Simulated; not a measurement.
**Magnetic state of GdAlGe from several starts**

Wanted: the moments of GdAlGe and the energy of each order that was tried.

Main program and level: unnamed code; LDA with U = 6 eV on Gd f; plane-wave spin-polarised DFT, collinear, default PAW files, self-consistent single point.

Most raw output is cut from this account.

In doubt: couplings from runs with rigid moments are approximate, which bears on exchange couplings and what follows from them.

## (1) Starting point

Symmetry: I4_1md, No. 109, tetragonal system. The conventional cell has a = 4.195 Å, b = 4.195 Å, c = 14.696 Å, α = 90.00°, β = 90.00°, γ = 90.00°. Gd has 6 Ge at 3.20 to 3.25 Å and 6 Al at 3.21 to 3.22 Å nearest. Nearest to Al lie 3 Ge at 2.43 to 2.44 Å and 6 Gd at 3.21 to 3.22 Å. Nearest to Ge lie 3 Al at 2.43 to 2.44 Å and 6 Gd at 3.20 to 3.25 Å. Farther neighbours are not listed.

## (2) Start 1: ferro ++

A self-consistent run from these starting moments shows which magnetic state they lead to.

All moments start parallel, the simplest order.

Contents of input.yaml:

```yaml
crystal:
  lattice:
    - [-2.097656, 2.097656, 7.348091]
    - [2.097656, -2.097656, 7.348091]
    - [2.097656, 2.097656, -7.348091]
  atoms:
    - { symbol: Gd, position: [0.331398, 0.331398, 0.0], spin: 7.0 }
    - { symbol: Gd, position: [0.081398, 0.581398, 0.5], spin: 7.0 }
    - { symbol: Al, position: [0.915308, 0.915308, 0.0] }
    - { symbol: Al, position: [0.665308, 0.165308, 0.5] }
    - { symbol: Ge, position: [0.750294, 0.750294, 0.0] }
    - { symbol: Ge, position: [0.500294, 0.000294, 0.5] }
magnetization:
  spin_polarized: true
kpoints:
  mp_grid: { grid: [12, 12, 12] }
hamiltonian:
  xc: lda
  hubbard:
    sites: [{ species: Gd, l: f, u_eff: 6.0 }]
    projectors: ortho-atomic
scf:
  occupations: { method: fermi_dirac, width: 0.15 }
  lower_state_search: "off"
checkpoint:
  write: ground.run
  compress: false
  write_wavefunctions: false
  write_every: 100000
```

Command:

```
dft run input.yaml --threads 4 --pin off --max-ram 8192MiB --backend cpu --events-out ev --progress --plain --runs-dir out
```

The job ended after 2.1 min (4 threads of Intel Xeon 6975P-C (Granite Rapids), shared host; peak memory 1.9 GiB).

Site moment by atom:

```
atom  site moment (μB)
 Gd1              7.09
 Gd2              7.09
 Al3             -0.01
 Al4             -0.01
 Ge5             -0.03
 Ge6             -0.03
```

The run ends ferromagnetic, with moments up to 7.09 μB.

## (3) Start 2: antiferro q=(0,0,1/2) +−+−

Wavevectors q are in fractions of the reciprocal vectors of the first cell as typed.

Opposed moments come next; the k mesh has the same density, so that energies compare.

This order needs a doubled cell of 12 atoms.

input.yaml, the sections that differ from step 2:

```yaml
crystal:
  lattice:
    - [-2.097656, 2.097656, 7.348091]
    - [2.097656, -2.097656, 7.348091]
    - [4.195312, 4.195312, -14.696182]
  atoms:
    - { symbol: Gd, position: [0.331398, 0.331398, 0.0], spin: 7.0 }
    - { symbol: Gd, position: [0.331398, 0.331398, 0.5], spin: -7.0 }
    - { symbol: Gd, position: [0.081398, 0.581398, 0.25], spin: 7.0 }
    - { symbol: Gd, position: [0.081398, 0.581398, 0.75], spin: -7.0 }
    - { symbol: Al, position: [0.915308, 0.915308, 0.0] }
    - { symbol: Al, position: [0.915308, 0.915308, 0.5] }
    - { symbol: Al, position: [0.665308, 0.165308, 0.25] }
    - { symbol: Al, position: [0.665308, 0.165308, 0.75] }
    - { symbol: Ge, position: [0.750294, 0.750294, 0.0] }
    - { symbol: Ge, position: [0.750294, 0.750294, 0.5] }
    - { symbol: Ge, position: [0.500294, 0.000294, 0.25] }
    - { symbol: Ge, position: [0.500294, 0.000294, 0.75] }
kpoints:
  mp_grid: { grid: [12, 12, 6] }
# magnetization, hamiltonian, scf, checkpoint: as in step 2
```

Elapsed: 5 min, on 4 threads; peak memory 7.4 GiB.

Residual by cycle:

cycle, log10 residual and a bar from the least value:
```
        1        0.7 ##############################
        2        0.4 ############################
        3       -0.9 #####################
        4       -1.5 ##################
        5       -1.8 ################
        6       -3.2 ########
        7       -3.1 #########
        8       -4.3 ##
        9       -4.5 #
       10       -4.1 ###
       11       -4.7 
       12       -4.0 ###
```

The run was cut off at its time limit.

After 12 cycles the residual stands at 9.0e-5.

## (4) Run 3 (antiferro +−)

input.yaml, the sections that differ from step 3:

```yaml
crystal:
  lattice:
    - [-2.097656, 2.097656, 7.348091]
    - [2.097656, -2.097656, 7.348091]
    - [2.097656, 2.097656, -7.348091]
  atoms:
    - { symbol: Gd, position: [0.331398, 0.331398, 0.0], spin: 7.0 }
    - { symbol: Gd, position: [0.081398, 0.581398, 0.5], spin: -7.0 }
    - { symbol: Al, position: [0.915308, 0.915308, 0.0] }
    - { symbol: Al, position: [0.665308, 0.165308, 0.5] }
    - { symbol: Ge, position: [0.750294, 0.750294, 0.0] }
    - { symbol: Ge, position: [0.500294, 0.000294, 0.5] }
kpoints:
  mp_grid: { grid: [12, 12, 12] }
# magnetization, hamiltonian, scf, checkpoint: as in step 3
```

The job ended after 3 min (4 threads; peak memory 3.2 GiB; 11 min of CPU time).

Site moment by atom:

```
atom  site moment (μB)
 Gd1              7.14
 Gd2             -7.14
 Al3              0.00
 Al4              0.00
 Ge5             -0.01
 Ge6              0.01
```

The run ends antiferromagnetic, with moments up to 7.14 μB, 4.99 meV an atom below the first run in free energy.

## (5) Run 4 (antiferro q=(0,1/2,0) +−−+)

This order needs a doubled cell of 12 atoms.

input.yaml, the sections that differ from step 4:

```yaml
crystal:
  lattice:
    - [-2.097656, 2.097656, 7.348091]
    - [4.195312, -4.195312, 14.696182]
    - [2.097656, 2.097656, -7.348091]
  atoms:
    - { symbol: Gd, position: [0.331398, 0.165699, 0.0], spin: 7.0 }
    - { symbol: Gd, position: [0.331398, 0.665699, 0.0], spin: -7.0 }
    - { symbol: Gd, position: [0.081398, 0.290699, 0.5], spin: -7.0 }
    - { symbol: Gd, position: [0.081398, 0.790699, 0.5], spin: 7.0 }
    - { symbol: Al, position: [0.915308, 0.457654, 0.0] }
    - { symbol: Al, position: [0.915308, 0.957654, 0.0] }
    - { symbol: Al, position: [0.665308, 0.082654, 0.5] }
    - { symbol: Al, position: [0.665308, 0.582654, 0.5] }
    - { symbol: Ge, position: [0.750294, 0.375147, 0.0] }
    - { symbol: Ge, position: [0.750294, 0.875147, 0.0] }
    - { symbol: Ge, position: [0.500294, 0.000147, 0.5] }
    - { symbol: Ge, position: [0.500294, 0.500147, 0.5] }
kpoints:
  mp_grid: { grid: [12, 6, 12] }
# magnetization, hamiltonian, scf, checkpoint: as in step 4
```

It took 5 min on 4 threads; peak memory 7.2 GiB.

The run was cut off at the time limit after its SCF loop had closed; no result of it is taken.

## (6) Order 5, typed as antiferro q=(1/2,1/2,1/2) +−+−

This order needs a doubled cell of 12 atoms.

input.yaml, the sections that differ from step 5:

```yaml
crystal:
  lattice:
    - [-4.195312, 4.195312, 14.696182]
    - [0.0, 0.0, 14.696182]
    - [0.0, 4.195312, 0.0]
  atoms:
    - { symbol: Gd, position: [0.0, 0.331398, 0.0], spin: 7.0 }
    - { symbol: Gd, position: [0.5, 0.331398, 0.0], spin: -7.0 }
    - { symbol: Gd, position: [0.5, 0.581398, 0.5], spin: 7.0 }
    - { symbol: Gd, position: [0.0, 0.581398, 0.5], spin: -7.0 }
    - { symbol: Al, position: [0.0, 0.915308, 0.0] }
    - { symbol: Al, position: [0.5, 0.915308, 0.0] }
    - { symbol: Al, position: [0.0, 0.165308, 0.5] }
    - { symbol: Al, position: [0.5, 0.165308, 0.5] }
    - { symbol: Ge, position: [0.0, 0.750294, 0.0] }
    - { symbol: Ge, position: [0.5, 0.750294, 0.0] }
    - { symbol: Ge, position: [0.0, 0.000294, 0.5] }
    - { symbol: Ge, position: [0.5, 0.000294, 0.5] }
kpoints:
  mp_grid: { grid: [6, 12, 12] }
# magnetization, hamiltonian, scf, checkpoint: as in step 5
```

Elapsed: 4.2 min, on 4 threads; peak memory 6.1 GiB.

The run ends antiferromagnetic, with moments up to 7.11 μB, 2.71 meV an atom below the first run in free energy.

## (7) Ranking

Lowest of the starts tried; no proof of the ground state. Ranking, by row:

```
                   typed order        final state  order kept  energy over the lowest (meV an atom)  energy (meV a magnetic atom)  largest moment (μB)  net moment (μB a cell)  atoms
                  antiferro +-  antiferromagnetic         yes                                     0                             0                7.138                       0      6
antiferro q=(1/2,1/2,1/2) +-+-  antiferromagnetic         yes                                 2.285                         6.856                7.115                       0     12
                      ferro ++      ferromagnetic         yes                                 4.995                         14.98                7.086                    14.2      6
```

## (8) Against a Heisenberg model

Couplings from a run on the lowest state (rigid moments), the nearest shells, then any above a tenth of the largest J:

```
 pair  distance (Å)  mean J (meV)  range within the shell (meV)
Gd–Gd          4.20        -0.665                          0.32
Gd–Gd          4.23        -0.871                             0
Gd–Gd          5.93        -0.299                             0
Gd–Gd          5.96        -0.255                             0
Gd–Gd          7.29        0.0649                             0
Gd–Gd          7.92        0.0176                             0
Gd–Gd          8.39       -0.0353                         0.013
Gd–Gd          8.41        -0.258                             0
```

With E = −Σ J e·e over ordered pairs, summed pair by pair out to 11.88 Å, the orders cost (meV a magnetic atom):

```
                   typed order  self-consistent  from the couplings
                  antiferro +-              0.0                 0.0
antiferro q=(1/2,1/2,1/2) +-+-              6.9                 6.5
                      ferro ++             15.0                14.9
```

## (9) Outcome

```yaml
lowest_state_found: antiferromagnetic (typed antiferro +−)
largest_site_moment_in_that_state: 7.14 μB
net_moment_a_cell_in_that_state: 0 μB
next_state: antiferromagnetic, 6.86 meV a magnetic atom higher
```

In words: Of the runs that finished, the antiferromagnetic state from the start «antiferro +−» lies lowest, with moments up to 7.14 μB, 6.9 meV a magnetic atom below the next, another antiferromagnetic state. The moments on Gd change by no more than 1 % between the orders, so they keep their size. A coupling run on the lowest state with moments reads a negative rotation (-1.6 meV a cell at q = (0.00, 0.00, 0.36) of its cell, a point of a coarse mesh), so another order, collinear or not, may lie lower; for orders in the ranking the self-consistent energies outweigh this reading. The couplings rank the orders as the self-consistent runs do; the largest miss is 0.316 meV, on an order at 6.86 meV. Not in the ranking, since the run did not finish: «antiferro q=(0,0,1/2) +−+−» and «antiferro q=(0,1/2,0) +−−+».

Caveats: Only free energies at a smearing of 0.15 eV are compared; with states at the Fermi level the differences shift at zero width. Only 3 distinct end states were reached, which is no proof of the ground state: further patterns and wavevectors are not in the ranking. The cell is a computed entry of a database, at its computed volume; whether it is the phase that this substance takes at low temperature was not checked, so the results belong to this structure alone. The program's own search for lower states was off in the run that this rests on. The 4f shell is half filled, so it carries no orbital moment to first order.

[Logs and program files are shortened in this print: banners, set-up blocks, solver, clock and traceback lines can be left out without a mark of their own.]

[Logs are printed without paths, hosts, clocks, repeated set-up lines and the standing remarks that a program may print on its own settings, such as how far it seeks lower states.]

[Hosts, paths, dates, database ids (printed as entryN), source tags and the programs' standing remarks are cut or masked in the printed files.]

[Where a cell is said to come from a database of computed structures, the database is the Materials Project.]
